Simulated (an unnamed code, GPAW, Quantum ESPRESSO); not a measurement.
# BaAg2As2: valence-band photoemission

Wanted: projected DOS of BaAg2As2, weighted into photoemission and X-ray emission spectra, at several levels of theory.

Main program and level: unnamed code, Quantum ESPRESSO 7.5 and GPAW 26.7.0; DFT, PBE, plane-wave PAW, default files, scalar-relativistic, in the first sound run; inputs show where later runs differ.

### Step 1. Set-up

Symmetry: I4/mmm, No. 139, tetragonal system. Conventional cell: a = 4.603 Å, b = 4.603 Å, c = 10.867 Å, α = 90.00°, β = 90.00°, γ = 90.00°. Nearest to Ba lie 10 As at 3.49 to 4.18 Å and 8 Ag at 3.56 Å. Ag has 4 As at 2.72 Å and 4 Ag at 3.25 Å and 4 Ba at 3.56 Å nearest. Nearest to As lie 1 As at 2.52 Å and 4 Ag at 2.72 Å and 5 Ba at 3.49 to 4.18 Å. Farther neighbours are not listed.

### Step 2. Self-consistent run, DOS and bands

First the ground state, then the DOS by atom and shell, which the cross sections turn into spectra. The DOS is taken on a denser mesh than the density.

input.yaml

```yaml
crystal:
  lattice:
    - [-2.30125, 2.30125, 5.4336]
    - [2.30125, -2.30125, 5.4336]
    - [2.30125, 2.30125, -5.4336]
  atoms:
    - { symbol: Ba, position: [0.0, 0.0, 0.0] }
    - { symbol: Ag, position: [0.25, 0.75, 0.5] }
    - { symbol: Ag, position: [0.75, 0.25, 0.5] }
    - { symbol: As, position: [0.6158, 0.6158, 0.0] }
    - { symbol: As, position: [0.3842, 0.3842, 0.0] }
kpoints:
  mp_grid: { grid: [10, 10, 10] }
  band_path:
    path:
      - [[0.0, 0.0, 0.0], [0.0, 0.0, 0.5], [0.25, 0.25, 0.25], [0.0, 0.5, 0.0], [0.0, 0.0, 0.0], [0.5, 0.5, -0.5], [0.294843, 0.705157, -0.294843]]
      - [[-0.294843, 0.294843, 0.294843], [0.0, 0.0, 0.0]]
      - [[0.0, 0.0, 0.5], [-0.089686, 0.089686, 0.5]]
      - [[0.5, 0.5, -0.089686], [0.5, 0.5, -0.5]]
    npoints: 10
scf:
  occupations: { method: fermi_dirac, width: 0.05 }
  n_extra_bands: 14
hamiltonian:
  xc: pbe
  pseudopotentials: { kind: paw }
output:
  forces: true
  stress: true
  dos:
    projected: true
    de: 0.05
    e_range: [-30, 12]
    nscf_kmesh: { grid: [18, 18, 18] }
  fatbands: true
  write_density: true
  write_potential: true
  elf: true
  volumetric_format: npy
```

Started as:

```bash
$ dft run input.yaml --threads 4 --pin off --max-ram 8192MiB --backend cpu --events-out ev --progress --plain --runs-dir out
```

Numbers of over 12 decimals in the logs are rounded to 6 here.

The program printed:

```text
scf.n_extra_bands = 14 over 39 filled bands (N_el = 78.0): the run solves 53 bands
Engine: dft, x86_64-unknown-linux-gnu
Pseudopotentials: kind: paw
Pseudopotential: Ba, paw, valence charge 10, recommended cutoff 420 eV (normal), Ba.paw
Pseudopotential: Ag, paw, valence charge 19, recommended cutoff 420 eV (normal), Ag.paw
Pseudopotential: As, paw, valence charge 15, recommended cutoff 420 eV (normal), As.paw
Functional definition: PBE
  parameter kappa = 0.804
  parameter beta = 0.066725
  exchange = pbe_x(kappa = kappa, mu = beta*pi^2/3)
  correlation = pbe_c(beta = beta)
Crystal: 5 atoms, lattice volume = 115.100 Å³
Basis set: ecut = 420 eV, 2259 PW (Γ), exchange–correlation on 90×90×90 points (8 copies of the dense FFT grid, shifted against one another)
Bands: 53, of which v1, the nominal top of the filled ones, is band 39 counted from 1 (38 counted from 0)
Symmetry: 16 space group operations
Space group: I4/mmm (ITA 139), of the structure as read, at distance tolerance 4.9e-5 Å
k-points: 102 of 1000
Non-local potential: Ba, projectors of the file, l = 0: 3, l = 1: 2, l = 2: 2, l = 3: 2
Non-local potential: Ag, projectors of the file, l = 0: 3, l = 1: 2, l = 2: 2, l = 3: 1
Non-local potential: As, projectors of the file, l = 0: 2, l = 1: 2, l = 2: 3, l = 3: 1
PAW form: soft (Blöchl's): semilocal exchange-correlation on the pseudo side does not see the compensation charge
PAW one-centre angular grid: Ba, 194 points (default); XC on 64 Gauss nodes
PAW one-centre angular grid: Ag, 590 points (default); XC on 64 Gauss nodes
PAW one-centre angular grid: As, 590 points (default); XC on 64 Gauss nodes
Initial density: superposition of atomic densities (neutral atoms: chi_scale 0, normalization atom), corrected by the library's trained network
Initial wavefunctions: pseudopotential atomic-orbital guess
Functional: x = pbe(κ = 0.804, μ = 0.219515), c = pbe(β = 0.066725)
SCF iter   1: F=—  HF=-30845.375295 eV  |F-HF|=—  |Δ(HF+E_count)|=         —  Δρ=2.34e-3  dr2=1.29e-2  ethr=1.77e-3  ⟨swp⟩=7.0  Hψ=23034  notcnv=0  defer=383
preconditioner: auto → Kerker (q_TF=auto, 2.557 Å⁻¹)  [metal: Δε(μ)=0.013 eV  Ē_g=10.961 eV  σ=0.050 eV  W_gap=0.07  n_scr=32 (ndim 8)  ℏωp=21.9 eV  f_vac=0.003  D(μ)=1.79/eV (n_scr^D=10)]
SCF iter   2: F=—  HF=-30845.374907 eV  |F-HF|=—  |Δ(HF+E_count)|=   3.88e-4  Δρ=9.76e-4  dr2=1.43e-3  ethr=1.65e-5  ⟨swp⟩=2.9  Hψ=9748  notcnv=0  defer=527
SCF iter   3: F=—  HF=-30845.374843 eV  |F-HF|=—  |Δ(HF+E_count)|=   6.44e-5  Δρ=5.10e-4  dr2=5.97e-4  ethr=1.84e-6  ⟨swp⟩=2.1  Hψ=8065  notcnv=0  defer=527
SCF iter   4: F=—  HF=-30845.374791 eV  |F-HF|=—  |Δ(HF+E_count)|=   5.20e-5  Δρ=1.58e-4  dr2=6.99e-5  ethr=7.65e-7  ⟨swp⟩=2.1  Hψ=6038  notcnv=0  defer=527
SCF iter   5: F=—  HF=-30845.374806 eV  |F-HF|=—  |Δ(HF+E_count)|=   1.55e-5  Δρ=8.37e-5  dr2=1.44e-5  ethr=8.96e-8  ⟨swp⟩=2.7  Hψ=8340  notcnv=0  defer=527
SCF iter   6: F=—  HF=-30845.374807 eV  |F-HF|=—  |Δ(HF+E_count)|=   4.00e-8  Δρ=3.70e-5  dr2=1.74e-6  ethr=1.85e-8  ⟨swp⟩=2.0  Hψ=8328  notcnv=0  defer=527
SCF iter   7: F=—  HF=-30845.374806 eV  |F-HF|=—  |Δ(HF+E_count)|=   2.20e-7  Δρ=1.05e-5  dr2=4.07e-7  ethr=2.23e-9  ⟨swp⟩=2.0  Hψ=8325  notcnv=0  defer=527
SCF iter   8: F=-30845.374806 eV  HF=-30845.374806 eV  |F-HF|=2.79e-8  |Δ(HF+E_count)|=   6.86e-8  Δρ=3.25e-6  dr2=4.20e-8  ethr=1.28e-10  ⟨swp⟩=16.1  Hψ=44726  notcnv=0
SCF 1 converged in 8 iterations: F = -30845.374806 eV  dr2 = 4.20e-8
  greatest PAW one-centre occupation: 1.000 electrons in one spin orbital (limit 2), on the Ag atom at site 2 (counted from 0), in its partial waves of l = 0
NSCF: frozen V_eff on 94 k-points
NSCF: frozen V_eff on 480 k-points
SCF converged after 8 iterations
Free energy (F): -30845.374806 eV
Harris-Foulkes:  -30845.374806 eV  (|F-HF|=2.79e-8)
Internal energy: -30845.359909 eV  (E = F + TS)
E sigma→0 (E₀):  -30845.367358 eV
Entropy (-TS):   -0.014897 eV (-2.979 meV/atom)
Fermi energy:    12.816358 eV
--- Per-component energies (eV) ---
  E_band       = -1067.724664
  E_kinetic    = 1431.712752
  E_local      = -10036.245266  (includes V_loc(G=0)·N_el)
  E_nonlocal   = -1123.389314
  E_hartree    = 4911.227362
  E_xc         = -697.909353
  E_vxc        = -766.261745  (∫ρ·V_xc dr)
  E_paw        = -16701.039854  (= ΣΔE_a)
  E_vpaw       = -395.984635  (= ΣTr[D̂ρ^β])
  E_aug_tail   = 0.000634  (compensation charges beyond the density's cutoff)
  E_ewald      = -8629.716871
  E_smearing   = -0.014897  (= −TS)
  E_closure    = -0.000000  (closes the sum)
  Σ components = -30845.374806   (vs F -30845.374806, Δ=0.00e0)
--- Forces (eV/Å), atoms counted from 1 ---
  atom   1  Ba     0.00000000     0.00000000     0.00000000
  atom   2  Ag     0.00000000     0.00000000     0.00000000
  atom   3  Ag    -0.00000000     0.00000000     0.00000000
  atom   4  As    -0.00000000     0.00000000     0.23239789
  atom   5  As     0.00000000    -0.00000000    -0.23239789
  max |Σ_I F_I| component: 3.58e-18 eV/Å
--- Stress (GPa, compression-positive) ---
        1.885748       0.000000      -0.000000
        0.000000       1.885748       0.000000
       -0.000000      -0.000000       4.132221
  P = ⅓ Tr σ = 2.6346 GPa (26.346 kbar)
--- Band table (eV; the first three rows and the last of 102) ---
  k-point 0: bands = [... 35 lower, 10.6013, 10.6013, 11.7809, 11.7809, 12.7997, 14.0080, 14.6353, 15.7043, ... 10 higher]
  k-point 1: bands = [... 35 lower, 10.4062, 10.7213, 11.3281, 11.4134, 13.4385, 14.3668, 15.2107, 15.4451, ... 10 higher]
  k-point 2: bands = [... 35 lower, 10.1254, 10.8255, 10.9149, 10.9674, 14.5790, 14.6448, 15.2194, 15.4495, ... 10 higher]
  k-point 101: bands = [... 35 lower, 10.3172, 11.1049, 11.8976, 12.6754, 13.4778, 13.4778, 14.0432, 15.8446, ... 10 higher]
```

Run time: 14 s. Hardware: 4 threads of AMD EPYC 9B45 (Zen 5), shared host; peak memory 1.7 GiB.

Numbers from this step:

```
free energy                                    : -30845.3748 eV
energy at zero smearing                        : -30845.3674 eV
smearing term TS                               : 0.01490 eV
Fermi energy                                   : 12.82 eV
symmetry operations                            : 16
pressure                                       : 2.635 GPa
zero of energy                                 : Fermi level
share of occupied states in no projected shell : 0.0163 of the occupied states in the window
DOS at the Fermi level                         : 1.768 states/eV/cell
```

The electronic bands at the labelled points (eV, zero at the Fermi level; # counts the bands kept):

```
     point    #14    #15    #16    #17    #18   #19   #20   #21
         Γ  -2.21  -2.21  -1.03  -1.03  -0.02  1.19  1.82  2.89
   halfway  -2.79  -2.13  -2.03  -1.88   1.75  1.99  2.53  2.56
         X  -3.12  -2.99  -2.52  -2.14   0.31  2.59  2.63  4.23
   halfway  -3.11  -3.02  -2.47  -2.21   0.01  2.87  3.19  4.28
         P  -3.06  -3.06  -2.35  -2.35  -0.25  3.64  3.64  3.84
   halfway  -3.41  -2.40  -1.89  -1.85   0.05  2.67  3.41  3.53
         N  -3.77  -2.15  -1.17  -0.15  -0.15  1.43  2.37  2.54
   halfway  -3.25  -1.94  -1.76  -0.99   1.00  1.63  2.05  3.34
         Γ  -2.21  -2.21  -1.03  -1.03  -0.02  1.19  1.82  2.89
   halfway  -2.43  -2.43  -0.24  -0.24  -0.09  0.53  2.55  2.57
         M  -2.50  -1.71  -0.92  -0.14   0.66  0.66  1.23  3.03
   halfway  -2.36  -1.78  -1.40   0.56   0.57  0.60  1.79  2.34
         S  -2.40  -2.21  -2.20   0.12   1.00  1.43  1.80  1.95
jump to S0  -2.40  -2.21  -2.20   0.12   1.00  1.43  1.80  1.95
   halfway  -3.06  -2.29  -1.68  -1.31   1.38  1.88  2.33  2.81
         Γ  -2.21  -2.21  -1.03  -1.03  -0.02  1.19  1.82  2.89
 jump to X  -3.12  -2.99  -2.52  -2.14   0.31  2.59  2.63  4.23
   halfway  -3.12  -2.96  -2.57  -2.09   0.32  2.58  2.66  4.15
         R  -3.10  -2.88  -2.66  -1.93   0.35  2.58  2.65  4.02
 jump to G  -3.10  -2.88  -2.66  -1.93   0.35  2.58  2.65  4.02
   halfway  -2.90  -2.04  -1.72  -0.51   0.82  1.57  1.68  2.81
         M  -2.50  -1.71  -0.92  -0.14   0.66  0.66  1.23  3.03
```

Of the projections kept (Ba s, Ba p, Ag s, Ag d, As s, As p, not projected), the largest for each band there; the rest of the weight can lie on other orbitals:

```
point        #14        #15        #16        #17                 #18                 #19                 #20                 #21
    Γ  As p 0.78  As p 0.78  As p 0.79  As p 0.79  not projected 1.00           As s 0.34           Ag s 0.90           As p 0.53
    X  Ag d 0.51  Ag d 0.51  As p 0.80  As p 0.77           As p 0.70           Ag s 0.52           Ba s 0.52  not projected 1.00
    P  Ag d 0.50  Ag d 0.50  As p 0.77  As p 0.77           As p 0.49           Ag s 0.40           Ag s 0.40  not projected 0.98
    N  Ag d 0.52  As p 0.70  As p 0.68  As p 0.80           Ag s 0.33  not projected 0.53  not projected 0.39  not projected 0.99
    Γ  As p 0.78  As p 0.78  As p 0.79  As p 0.79  not projected 1.00           As s 0.34           Ag s 0.90           As p 0.53
    M  As p 0.78  As p 0.62  Ag s 0.36  Ag s 0.55           As p 0.81           As p 0.81           Ba s 0.60  not projected 0.87
```

The DOS has structure finer than the step of the table below, so its rows give means over 1 eV, whole bins alone (the curve runs from -29.5 to 6.67 eV). Peaks (eV: height): total -28.0: 20, -13.4: 17.7, -5.2: 21.6, -4.7: 22.8; Ag 4d -5.7: 8.52, -5.2: 18.5, -4.7: 21.6; As 4p -5.7: 2.67, -5.2: 2.40, -3.0: 1.70, -2.2: 3.17; As 4s -13.7: 0.866, -11.8: 3.11, -10.2: 4.98; Ag 5s -10.4: 0.656, -5.8: 0.630, -3.0: 0.559, 2.3: 0.818.

* holds the states left over by the projection beside any projected weight of its own. DOS against E, zero at the Fermi level; means over each step; 7 of 10 lines; values in states/eV/cell:

```
E (eV)   total    Ag 4d    As 4p    As 4s    Ag 5s   Ag 5p*    Ba 6s
   -29       0        0        0        0        0        0        0
   -28    2.00  0.00217   0.0298   6.1e-4   0.0211   3.5e-5  0.00976
   -27       0        0        0        0        0        0        0
   -26       0        0        0        0        0        0        0
   -25       0        0        0        0        0        0        0
   -24       0        0        0        0        0        0        0
   -23       0        0        0        0        0        0        0
   -22       0        0        0        0        0        0        0
   -21       0        0        0        0        0        0        0
   -20       0        0        0        0        0        0        0
   -19       0        0        0        0        0        0        0
   -18       0        0        0        0        0        0        0
   -17       0        0        0        0        0        0        0
   -16       0        0        0        0        0        0        0
   -15       0        0        0        0        0        0        0
   -14    2.24   0.0105   0.0740    0.286   0.0754   4.6e-4   0.0349
   -13    3.77   0.0153   0.0729   0.0323   0.0337   4.6e-4  0.00885
   -12    1.98   0.0546   0.0491     1.32   0.0678  0.00477   0.0780
   -11   0.182  0.00751   0.0140    0.118   0.0279   6.2e-4   2.1e-4
   -10    1.83    0.139    0.149     1.36    0.128   0.0113  0.00500
    -9       0        0        0        0        0        0        0
    -8       0        0        0        0        0        0        0
    -7  0.0168  0.00655  0.00776   1.4e-4  0.00219   7.0e-5   9.1e-6
    -6    4.82     3.23     1.20  0.00802    0.274   0.0194   0.0603
    -5    14.6     13.0     1.16   0.0761    0.201   0.0775   0.0661
    -4    2.53     1.54    0.634   0.0857    0.140   0.0423   0.0751
    -3    2.65    0.795     1.30    0.112    0.270   0.0786   0.0640
    -2    3.26    0.621     2.14   0.0787    0.122    0.245   0.0300
    -1    1.56    0.221     1.04   0.0506   0.0767    0.163  0.00928
     0    1.67    0.109    0.870    0.114    0.162    0.379   0.0333
     1    1.31   0.0482    0.449    0.110    0.243    0.413   0.0431
     2    2.67   0.0497    0.438   0.0897    0.590     1.34    0.153
     3    3.62   0.0504    0.538   0.0590    0.354     2.35    0.266
     4    4.37   0.0343    0.520   0.0330    0.279     3.26    0.237
     5    3.57   0.0203    0.339   0.0147    0.267     2.73    0.202
     6    4.08   0.0137    0.298   0.0126    0.232     3.31    0.206
```

Sums over each group's atoms; a table of it gives point samples, which can step over narrow peaks. The DOS of the group by E, zero at the Fermi level; 7 of 8 lines; values in states/eV:

```
E (eV)  Ag2: Ag 4d  As4: As 4p  As4: As 4s  Ag2: Ag 5s  Ba1: Ba 6s  Ba1: Ba 6p  Ba1: Ba 5p
 -15.0           0           0           0           0           0           0           0
 -12.5      4.6e-4     0.00292      0.0768      0.0155      0.0222           0      0.0147
 -10.0      0.0129     0.00726      0.0801      4.8e-4      1.6e-5     0.00120           0
  -7.5           0           0           0           0           0           0           0
  -5.0        12.3        1.02      0.0596       0.174      0.0666      0.0403           0
  -2.5       0.812        2.32      0.0868       0.172      0.0400      0.0601           0
   0.0      0.0988       0.852       0.121       0.168      0.0552     0.00172           0
   2.5      0.0488       0.471      0.0528       0.560       0.161     0.00392           0
   5.0      0.0199       0.329      0.0113       0.254       0.181     0.00144           0
```

Simulated valence spectra by photon energy, shown to 13 eV, since a deeper line would dwarf them at some energies; the 100 % can be that line's tail at the edge; this run's widths, added to any smearing of the DOS itself: Gaussian 0.15 eV, Lorentzian 0.1 eV. The intensity by binding energy, zero at the Fermi level; values in % of the maximum within 13 eV:

```
binding energy (eV)  21.2 eV  100 eV  1486.7 eV  9251.7 eV
               -1.0    0.122   0.111     0.0939      0.174
               -0.5    0.197   0.173      0.141      0.286
                0.0     1.70    1.44       1.00       3.03
                0.5     3.68    2.79       2.06       4.92
                1.0     5.56    4.29       3.19       7.54
                1.5     7.19    5.59       4.21       9.65
                2.0     12.1    9.23       7.14       14.9
                2.5     13.6    10.9       8.61       17.2
                3.0     12.7    11.7       9.76       19.2
                3.5     6.81    6.60       5.50       10.7
                4.0     12.1    11.6       10.7       15.2
                4.5     42.4    42.4       42.0       44.0
                5.0     75.0    74.0       73.5       75.2
                5.5     50.7    48.5       47.3       51.8
                6.0     18.7    17.5       16.4       21.3
                6.5     2.65    2.47       2.28       3.15
                7.0    0.673   0.675      0.636      0.860
                7.5    0.383   0.408      0.377      0.585
                8.0    0.256   0.300      0.266      0.505
                8.5    0.188   0.259      0.214      0.529
                9.0    0.151   0.273      0.202      0.688
                9.5    0.147   0.427      0.264       1.29
               10.0    0.558    3.18       1.60       10.7
               10.5     1.87    13.2       6.30       45.9
               11.0    0.120   0.789      0.431       2.83
               11.5        -    3.88       1.90       14.5
               12.0        -    14.1       7.15       55.1
               12.5        -    1.75       1.02       7.53
```

Maxima picked by a test of local sharpness, so broad peaks and shoulders can be missing; peaks within 0.45 eV of a curve's cut are left out. Valence peaks, by row:

```
photon energy (eV)  binding energy (eV)  height (% of the maximum within 13 eV)  main shell  its share (%)
              21.2                 5.65                                   49.93       Ag 4d          83.97
              21.2                  5.2                                    82.5       Ag 4d          91.71
              21.2                 4.75                                     100       Ag 4d          97.22
              21.2                    3                                   13.05       Ag 4d          53.64
              21.2                 2.25                                   16.63       As 4p          66.56
               100                28.05                                   47.38       Ba 5s          99.03
               100                 13.4                                   58.28       Ba 5p          96.34
               100                11.85                                   18.71       As 4s          74.61
               100                 10.3                                   25.47       As 4s          85.44
               100                 5.65                                   47.39       Ag 4d          88.62
               100                  5.2                                    80.7       Ag 4d          93.91
               100                 4.75                                     100       Ag 4d          97.36
               100                    3                                   12.04       Ag 4d          58.19
               100                 2.25                                   12.82       As 4p          50.13
              1487                28.05                                   28.02       Ba 5s          98.98
              1487                 13.4                                   44.54       Ba 5p          97.23
              1487                11.85                                   9.614       As 4s          61.48
              1487                 10.3                                   12.35       As 4s          74.63
              1487                 5.65                                   45.82       Ag 4d          92.72
              1487                  5.2                                   79.64       Ag 4d          96.26
              1487                 4.75                                     100       Ag 4d           98.5
              1487                    3                                   10.04       Ag 4d          70.65
              1487                 2.25                                    10.1       Ag 4d          54.85
              9252                28.05                                   340.8       Ba 5s          99.61
              9252                 13.4                                   312.4       Ba 5p             98
              9252                11.85                                   73.72       As 4s           69.7
              9252                 10.3                                   86.92       As 4s          92.17
              9252                 5.65                                   51.87       Ag 4d          77.07
              9252                  5.2                                    83.2       Ag 4d          86.72
              9252                 4.75                                     100       Ag 4d           92.7
              9252                    3                                   19.68       Ag 4d          33.91
              9252                 2.25                                   20.11       As 4p          54.48
```

(Continued in part 2 of 8.)

[Logs are printed without paths, hosts, clocks, repeated set-up lines and the standing remarks that a program may print on its own settings, such as how far it seeks lower states.]

[Hosts, paths, dates, database ids (printed as entryN), source tags and the programs' standing remarks are cut or masked in the printed files.]

[Maps of the electrostatic potential energy from the unnamed code leave out the sawtooth potential of an applied field or a dipole correction, so their vacuum need not be flat; work functions include it.]

[Peak lists hold at most the 14 tallest peaks of each spectrum; further lines can be left out.]
